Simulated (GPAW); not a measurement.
# Dielectric function and optical constants of BaTe

Aim: the dielectric function of BaTe, and the optical constants that follow from it. The cell comes from an older database entry, whose edges can differ from later determinations, mostly by under a per cent.

Method: DFT, PBE, plane-wave PAW (GPAW data sets), scalar-relativistic, RPA, optical limit, in GPAW 26.7.0.

The database entry behind the starting cell differs from later determinations by our own check (about 2.5 % short), so it need not match the best structure at ambient conditions.

## 1. The structure

The structure is cubic, space group Fm-3m (No. 225). Conventional cell: a = 6.820 Å, b = 6.820 Å, c = 6.820 Å, α = 90.00°, β = 90.00°, γ = 90.00°. Ba has 6 Te at 3.41 Å nearest. Nearest to Te lie 6 Ba at 3.41 Å. Farther neighbours and most contacts between anions are not listed.

Structure file:

```xyz
2
Lattice="0.0000 3.4100 3.4100 3.4100 0.0000 3.4100 3.4100 3.4100 0.0000" Properties=species:S:1:pos:R:3 pbc="T T T"
Ba    0.0000    0.0000    0.0000
Te    3.4100    3.4100    3.4100
```

## 2. Dielectric function, RPA

Local fields let the induced charge screen the field inside the cell, which as a rule lowers ε, most along directions where the density is uneven.

File df.py:

```python
from gpaw.response.df import DielectricFunction

df = DielectricFunction('full.gpw', frequencies={'type': 'nonlinear', 'domega0': 0.03, 'omega2': 8},
                        ecut=50,
                        eta=0.15,
                        nbands=45,
                        txt='df.txt')
for direction in ['x']:
    df.get_dielectric_function(xc='RPA', direction=direction, filename=f'df_{direction}.csv')
```

Run with:

```bash
> OMP_NUM_THREADS=1 python df.py
```

Numbers of over 12 decimals in the logs are rounded to 6 here.

Output:

```text
Using integrator: PointIntegrator
NonLinearFrequencyDescriptor(from 0.000 to 57.539 eV, 483 points)
Nonperiodic BCs:  [False False False]
Using integrator: PointIntegrator
NonLinearFrequencyDescriptor(from 0.000 to 57.539 eV, 483 points)
Nonperiodic BCs:  [False False False]

Calculating chi0 body with:
    Ground state adapter containing:
    Number of spins: 1
    Number of kpoints: 729
    Number of irreducible kpoints: 35
    Number of completely occupied states: 8
    Number of partially occupied states: 8

    Linear response parametrization:
    q_c: [0.0, 0.0, 0.0]
    Number of frequency points: 483
    Planewave cutoff: 50.0
    Number of bands: 45
    Number of planewaves: 59
    Broadening (eta): 0.15

Integrating chi0 body.

Symmetries of q_c:
    Direct symmetries (Uq -> q): 48
    Indirect symmetries (TUq -> q): 0
In total 48 allowed symmetries.

35 groups of equivalent kpoints. 95.198903% reduction.

Integral kind: spectral function

Calculating chi0 optical extensions with:
    Ground state adapter containing:
    Number of spins: 1
    Number of kpoints: 729
    Number of irreducible kpoints: 35
    Number of completely occupied states: 8
    Number of partially occupied states: 8

    Linear response parametrization:
    Number of frequency points: 483
    Planewave cutoff: 50.0
    Number of bands: 45
    Number of planewaves: 59
    Broadening (eta): 0.15
Integrating chi0 head and wings.

Symmetries of q_c:
    Direct symmetries (Uq -> q): 48
    Indirect symmetries (TUq -> q): 0
In total 48 allowed symmetries.

35 groups of equivalent kpoints. 95.198903% reduction.

Integral kind: spectral function wings
```

Elapsed: 10 s, on 1 thread of Arm Neoverse V1, shared host; peak memory 0.31 GiB.

This step gave:

- electronic dielectric constant ε∞, mean over x, y and z (by symmetry where fewer were run): 5.954
- main peak of Im epsilon, first axis: 5.047 eV

Some rows of df_x.csv (energy; Re and Im without local fields; Re and Im with them):

```text
0.000000, 7.011498, 0.000000, 5.953762, 0.000000
0.429336, 7.089442, 0.056672, 6.014230, 0.043936
0.878195, 7.367746, 0.140415, 6.229736, 0.108566
1.347938, 8.041137, 0.361098, 6.749413, 0.278425
1.840057, 8.728420, 1.687179, 7.249675, 1.304147
2.356191, 8.070283, 3.518103, 6.769616, 2.601665
2.898142, 7.983381, 4.083220, 6.894227, 3.024374
3.467895, 7.289093, 5.027335, 6.459086, 3.950951
4.067647, 7.004343, 6.469049, 6.059649, 4.978647
4.699832, 4.033164, 7.409988, 3.908609, 5.979512
5.367152, 1.521470, 8.160199, 2.239780, 6.769618
6.072622, -0.317660, 8.196595, 1.131723, 7.234582
6.819608, -2.202101, 5.540723, -1.269375, 5.595545
7.611886, -2.088034, 2.462915, -1.904788, 2.655957
8.453705, -0.696023, 1.657757, -0.690753, 1.608188
9.349861, 0.344690, 1.859516, 0.162116, 1.271516
10.305790, -0.028412, 1.333216, -0.053722, 1.061854
11.327680, 0.333975, 0.756392, 0.175145, 0.622038
12.422601, 0.503444, 1.104006, 0.714703, 0.751109
13.598673, 0.810019, 0.810870, 0.585307, 1.008409
```

The Im ε, E ∥ x has structure finer than the step of the table below, so its rows give means over 0.5 eV, whole bins alone (the curve runs from 0 to 14.0 eV). Peaks (eV: height): 4.56: 6.81, 5.03: 7.28, 6.07: 7.23.

Values under the direct gap are tails of Lorentzian lines. Table of Im ε, E ∥ x by photon energy; means over each step:

photon energy (eV), Im ε, E ∥ x and a bar:
```
      0.5       0.05 
      1.0       0.14 
      1.5       0.55 ##
      2.0       1.75 ########
      2.5       2.62 ###########
      3.0       3.24 ##############
      3.5       4.20 ##################
      4.0       4.87 #####################
      4.5       6.05 ###########################
      5.0       6.66 #############################
      5.5       6.47 #############################
      6.0       6.80 ##############################
      6.5       6.11 ###########################
      7.0       5.11 ######################
      7.5       3.22 ##############
      8.0       2.16 #########
      8.5       1.60 #######
      9.0       1.16 #####
      9.5       1.53 #######
     10.0       1.27 #####
     10.5       1.04 ####
     11.0       0.78 ###
     11.5       0.61 ##
     12.0       0.64 ###
     12.5       0.75 ###
     13.0       0.81 ###
     13.5       1.01 ####
```

The Re ε, E ∥ x by photon energy:

```tsv
photon energy (eV)	Re ε, E ∥ x
0.0	5.95
0.5	6.04
1.0	6.33
1.5	7.05
2.0	7.45
2.5	6.82
3.0	6.80
3.5	6.51
4.0	6.09
4.5	5.46
5.0	4.26
5.5	2.13
6.0	1.71
6.5	-0.701
7.0	-1.38
7.5	-2.24
8.0	-1.51
8.5	-0.686
9.0	-0.496
9.5	0.215
10.0	-0.490
10.5	-0.115
11.0	-0.00342
11.5	0.324
12.0	0.536
12.5	0.702
13.0	0.816
13.5	0.651
```

The reflectivity at normal incidence, E ∥ x by photon energy; read off at these points:

photon energy (eV), reflectivity at normal incidence, E ∥ x (%) and a bar:
```
    0.000       17.5 ##########
    0.250       17.6 ##########
    0.500       17.8 ##########
    0.750       18.1 ##########
    1.000       18.6 ##########
    1.250       19.3 ###########
    1.500       20.6 ############
    1.750       21.6 ############
    2.000       22.3 #############
    2.250       22.6 #############
    2.500       21.8 #############
    2.750       22.1 #############
    3.000       23.0 #############
    3.250       23.4 ##############
    3.500       23.8 ##############
    3.750       24.8 ###############
    4.000       24.7 ###############
    4.250       26.0 ###############
    4.500       28.6 #################
    4.750       25.9 ###############
    5.000       30.0 ##################
    5.250       30.4 ###################
    5.500       28.9 #################
    5.750       29.4 ##################
    6.000       32.3 ####################
    6.250       35.0 ######################
    6.500       36.5 #######################
    6.750       37.1 #######################
    7.000       38.3 ########################
    7.250       43.1 ###########################
    7.438       46.9 ##############################
    7.500       46.4 ##############################
    7.750       41.4 ##########################
    8.000       40.8 ##########################
    8.147       43.8 ############################
    8.250       41.1 ##########################
    8.500       30.4 ###################
    8.750       34.0 #####################
    8.831       35.1 ######################
    9.000       30.3 ##################
    9.250       16.5 #########
    9.500       15.4 ########
    9.750       23.7 ##############
   10.000       28.7 #################
   10.250       19.4 ###########
   10.500       19.9 ###########
   10.750       20.0 ###########
   11.000       17.6 ##########
   11.250       13.9 #######
   11.500        8.5 ###
   11.750        6.2 ##
   12.000        5.1 #
   12.250        4.1 
   12.500        4.6 #
   12.750        4.4 
   13.000        3.8 
   13.250        5.2 #
   13.500        7.0 ##
   13.686        7.4 ##
   13.750        7.2 ##
```

Table of refractive index n and extinction k by photon energy:

```tsv
photon energy (eV)	n	k
0.0	2.44	0
0.5	2.46	0.0106
1.0	2.52	0.0268
1.5	2.66	0.0836
2.0	2.75	0.304
2.5	2.65	0.468
3.0	2.68	0.621
3.5	2.66	0.752
4.0	2.62	0.895
4.5	2.64	1.24
5.0	2.51	1.42
5.5	2.08	1.49
6.0	2.12	1.67
6.5	1.62	1.83
7.0	1.38	1.81
7.5	0.869	1.73
8.0	0.793	1.46
8.5	0.748	1.12
9.0	0.578	0.910
9.5	0.953	0.832
10.0	0.641	0.949
10.5	0.696	0.775
11.0	0.624	0.626
11.5	0.709	0.424
12.0	0.826	0.383
12.5	0.938	0.421
13.0	0.986	0.395
13.5	0.970	0.538
```

The loss function −Im 1/ε at q → 0, E ∥ x has structure finer than the step of the table below, so its rows give means over 0.25 eV, whole bins alone (the curve runs from 0 to 14.0 eV). Peaks (eV: height): 9.153: 0.944, 11.328: 1.49.

Values under the direct gap are tails of Lorentzian lines. Table of loss function −Im 1/ε at q → 0, E ∥ x by energy loss; means over each step:

```tsv
energy loss (eV)	loss function −Im 1/ε at q → 0, E ∥ x
0.25	7.0e-4
0.50	0.00144
0.75	0.00229
1.00	0.00340
1.25	0.00513
1.50	0.00931
1.75	0.0208
2.00	0.0289
2.25	0.0437
2.50	0.0484
2.75	0.0521
3.00	0.0578
3.25	0.0640
3.50	0.0691
3.75	0.0816
4.00	0.0811
4.25	0.0879
4.50	0.0930
4.75	0.111
5.00	0.105
5.25	0.124
5.50	0.142
5.75	0.143
6.00	0.135
6.25	0.147
6.50	0.166
6.75	0.171
7.00	0.184
7.25	0.182
7.50	0.216
7.75	0.284
8.00	0.307
8.25	0.405
8.50	0.507
8.75	0.518
9.00	0.773
9.25	0.860
9.50	0.634
9.75	0.570
10.00	0.734
10.25	0.952
10.50	0.929
10.75	1.07
11.00	1.29
11.25	1.46
11.50	1.31
11.75	1.07
12.00	0.913
12.25	0.764
12.50	0.716
12.75	0.717
13.00	0.614
13.25	0.595
13.50	0.691
13.75	0.817
```

From ε follow the optical constants at some laser and lamp lines:

```tsv
wavelength (nm)	n	k	R (%)	1/α
1550	2.49	0.019	18.2	6.5 µm
1064	2.55	0.036	19.1	2.3 µm
800	2.68	0.100	20.9	634 nm
532	2.66	0.494	22.0	86 nm
405	2.67	0.641	23.0	50 nm
365	2.65	0.745	23.6	39 nm
308	2.63	0.914	25.0	27 nm
```

Below the direct gap, k and the depth come from the tails of the Lorentzian lines, not from transitions.

Rows near the edge hang on the gap, which this functional as a rule makes too small, and phonon-assisted absorption is left out.

## 3. Summary of results

| Property | Result |
| --- | --- |
| electronic dielectric constant ε∞, mean over x, y and z (by symmetry where fewer were run) (RPA) | 5.95 |
| main peak of Im epsilon, first axis | 5.05 eV |

In words: At this level (PBE, RPA) BaTe has ε∞ = 5.95 and n = 2.49 at 1550 nm, and Im ε peaks at 5.0 eV. Local fields change the static value along x from 7.01 to 5.95 (-15 %). Distinct maxima of Im ε, read by a parabola through the highest points, lie at 4.56 eV (6.8), 5.05 eV (7.3), 6.06 eV (7.2) and 6.73 eV (5.9). Excitons and phonon-assisted transitions are missing; PBE gaps are as a rule too small, which pulls the onset down and ε∞ up. Spin-orbit coupling is left out although heavy atoms are present. The sum runs over mesh points, so small or evenly spaced maxima can still be ripples of the mesh.

[Machine, clock and banner lines and Python warnings are left out of the logs.]

[Logs are printed without paths, hosts, clocks, repeated set-up lines and the standing remarks that a program may print on its own settings, such as how far it seeks lower states.]

[Hosts, paths, dates, database ids (printed as entryN), source tags and the programs' standing remarks are cut or masked in the printed files.]
